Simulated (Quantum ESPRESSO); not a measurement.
# ZnSe (Stilleite): converging a phonon run, part 4 of 4

Wanted: convergence of the phonon frequencies of ZnSe (Stilleite).

Quantum ESPRESSO 7.5; DFT LDA, scalar-relativistic, plane waves, PseudoDojo norm-conserving pseudopotentials.

So far. Step 16 (Linear response at Γ, k mesh 12×12×12): The highest optical mode without the LO-TO term lies at 219.3 cm⁻¹, +0.0 from the run before. Step 18 (Zone-centre response, k mesh 14×14×14): The highest optical mode without the LO-TO term lies at 219.3 cm⁻¹, +0.0 from the run before. The relaxed cell has a = 5.567 Å (conventional setting).

### 20. Linear response at Γ, k mesh 16×16×16

It starts from a fresh copy of the ground state of step 19.

ph.in

```
phonons
&INPUTPH
  prefix = 'x'
  outdir = './tmp'
  fildyn = 's.dyn'
  tr2_ph = 1.0d-18
  epsil  = .true.
/
0.000000000000 0.000000000000 0.000000000000
```

Started as:

```
OMP_NUM_THREADS=1 mpirun -n 8 ph.x -nk 8 -in ph.in > ph.out
```

What it wrote:

```text
[banners, grids, parts of the stress and lines that vanish by symmetry left out]
[banner, memory and clock lines left out]
Program PHONON v.7.5

[...]
Exchange-correlation= PW
                           (   1   4   0   0   0   0   0)
[...]
kinetic-energy cut-off    =      95.0000  Ry
     charge density cut-off    =     380.0000  Ry
     convergence threshold     =      1.0E-18
[...]
Exchange-correlation= PW
                           (   1   4   0   0   0   0   0)
[...]
q = (   0.0000000   0.0000000   0.0000000 )
     25 Sym.Ops. (with q -> -q+G )
     G cutoff = 1065.1383  (  36325 G-vectors)     FFT grid: ( 48, 48, 48)
     number of k points=   145
[...]
Mode symmetry, T_d (-43m)  point group:
[...]
Dielectric constant
[...]
End of electric fields calculation
          Dielectric constant in cartesian axis
          (       7.562346245       0.000000000      -0.000000000 )
[...]
Ey  (        0.00000        1.96779       -0.00000 )
      Ez  (        0.00000       -0.00000        1.96779 )
           atom    2  Se    Mean Z*:       -1.96875
      Ex  (       -1.96875        0.00000        0.00000 )
      Ey  (        0.00000       -1.96875        0.00000 )
      Ez  (       -0.00000       -0.00000       -1.96875 )
          Effective charges Sum: Mean:       -0.00097
[...]
Effective charges (d Force / dE) in cartesian axis with asr applied:
           atom    1  Zn    Mean Z*:        1.96827
[...]
atom    2  Se    Mean Z*:       -1.96827
[...]
q = (    0.000000000   0.000000000   0.000000000 )
[...]
freq (    1) =      -0.048932 [THz] =      -1.632183 [cm-1]
     freq (    2) =      -0.048932 [THz] =      -1.632183 [cm-1]
     freq (    3) =      -0.048932 [THz] =      -1.632183 [cm-1]
     freq (    4) =       6.574237 [THz] =     219.292950 [cm-1]
     freq (    5) =       6.574237 [THz] =     219.292950 [cm-1]
     freq (    6) =       6.574237 [THz] =     219.292950 [cm-1]
[...]
Mode symmetry, T_d (-43m)  point group:
     freq (   1-   3) =         -1.6  [cm-1]   --> T_2  G_15 P_4   I+R
     freq (   4-   6) =        219.3  [cm-1]   --> T_2  G_15 P_4   I+R
```

Run time: 20 min. Hardware: 8 MPI ranks of Arm Neoverse V1, shared host; 2.7 h of CPU time.

The highest optical mode without the LO-TO term lies at 219.3 cm⁻¹, +0.0 from the run before.

### 21. The series together: k divisions

No sum rule. Series, by row:

```
k divisions (longest)  mode 1 (cm⁻¹)  mode 2 (cm⁻¹)  mode 3 (cm⁻¹)  mode 4 (cm⁻¹)  mode 5 (cm⁻¹)  mode 6 (cm⁻¹)  mean ε∞  pressure (GPa)  CPU time (s)
                    4          -2.86          -2.86          -2.86          219.2          219.2          219.2     17.1             0.4         587.7
                    6          -1.59          -1.59          -1.59          219.3          219.3          219.3    9.956            0.03          1114
                    8          -1.59          -1.59          -1.59          219.3          219.3          219.3    8.348               0          2164
                   10          -1.67          -1.67          -1.67          219.3          219.3          219.3    7.854               0          3220
                   12          -1.88          -1.88          -1.88          219.3          219.3          219.3    7.672               0          4780
                   14          -1.92          -1.92          -1.92          219.3          219.3          219.3    7.597               0          6881
                   16          -1.63          -1.63          -1.63          219.3          219.3          219.3    7.562               0          9940
```

Shifts of the modes along the series. Table of frequency less that of the tightest run, optical mode 1 by k divisions:

```csv
k divisions,"frequency less that of the tightest run, optical mode 1 (cm⁻¹)"
4.00,-0.07
6.00,-0.03
8.00,-0.01
10.00,0
12.00,0
14.00,0
16.00,0
```

The optical modes lie up to 0.1 cm⁻¹ from the reference run of the series, and 0.00 cm⁻¹ in the run next to it. These are the frequencies of ph.x before the sum rule.

### 22. Results

```
space group after relaxation                                                            : F-43m
volume per atom                                                                         : 21.6 Å³
gap on the k-mesh                                                                       : 1.25 eV
highest optical zone-centre mode (no LO-TO term)                                        : 219.3 cm⁻¹
highest mode moved by the LO-TO term (probably not converged in the k mesh)             : 251.9 cm⁻¹
mean high-frequency dielectric constant (probably not converged in the k mesh)          : 8.35
largest Born charge in size (third of the trace) (probably not converged in the k mesh) : 2.03 e
mean static dielectric constant (probably not converged in the k mesh)                  : 11.0
imaginary optical modes at the zone centre (no q mesh in this session)                  : none
shift between the two tightest values of k divisions                                    : 0 cm⁻¹
```

The step to the tightest k divisions moves no mode (acoustic ones at Γ apart) by more than 0.05 cm⁻¹, and from k divisions 4 on these modes hold within 1 cm⁻¹ of the tightest run. Over the series in k divisions the highest listed mode runs from 219.2 to 219.3 cm⁻¹ and the CPU time spans a factor of 17. At the LDA level the optical modes of ZnSe (Stilleite) at the zone centre (no LO-TO term) lie at 219 cm⁻¹. Along the directions run, the highest mode that the macroscopic field moves lies at 252 cm⁻¹. Lattice motion raises the mean dielectric constant from 8.348 to 11.01. The Born charges miss their sum rule by 0.051 e, a sign that the k mesh or the cutoff is short for the field response. ε∞, the Born charges and what follows from them are probably not converged in the k mesh. The Lyddane-Sachs-Teller relation holds: (ωLO/ωTO)² is 1.32 and ε₀/ε∞ is 1.32. These are harmonic frequencies at zero temperature: anharmonic shifts and linewidths and thermal expansion are left out.

Calculation against experiment:

```
             quantity  measured  LDA PseudoDojo norm-conserving, Quantum ESPRESSO
Raman mode, TO (cm⁻¹)       207                                      219 (+5.9 %)
```

Measured values from arxiv:2008.07187 (2020).

How well it matches: The Raman mode is off by +5.9 %: fair agreement. The grades are ours: good and fair within 3 and 7 % for the Raman mode. Zero-point motion and thermal expansion are not in the computed Raman mode. Limits of convergence are named above.

[Host names and launcher messages were left out of these logs when they were recorded.]

[Logs are printed without paths, hosts, clocks, repeated set-up lines and the standing remarks that a program may print on its own settings, such as how far it seeks lower states.]

[Hosts, paths, dates, database ids (printed as entryN), source tags and the programs' standing remarks are cut or masked in the printed files.]
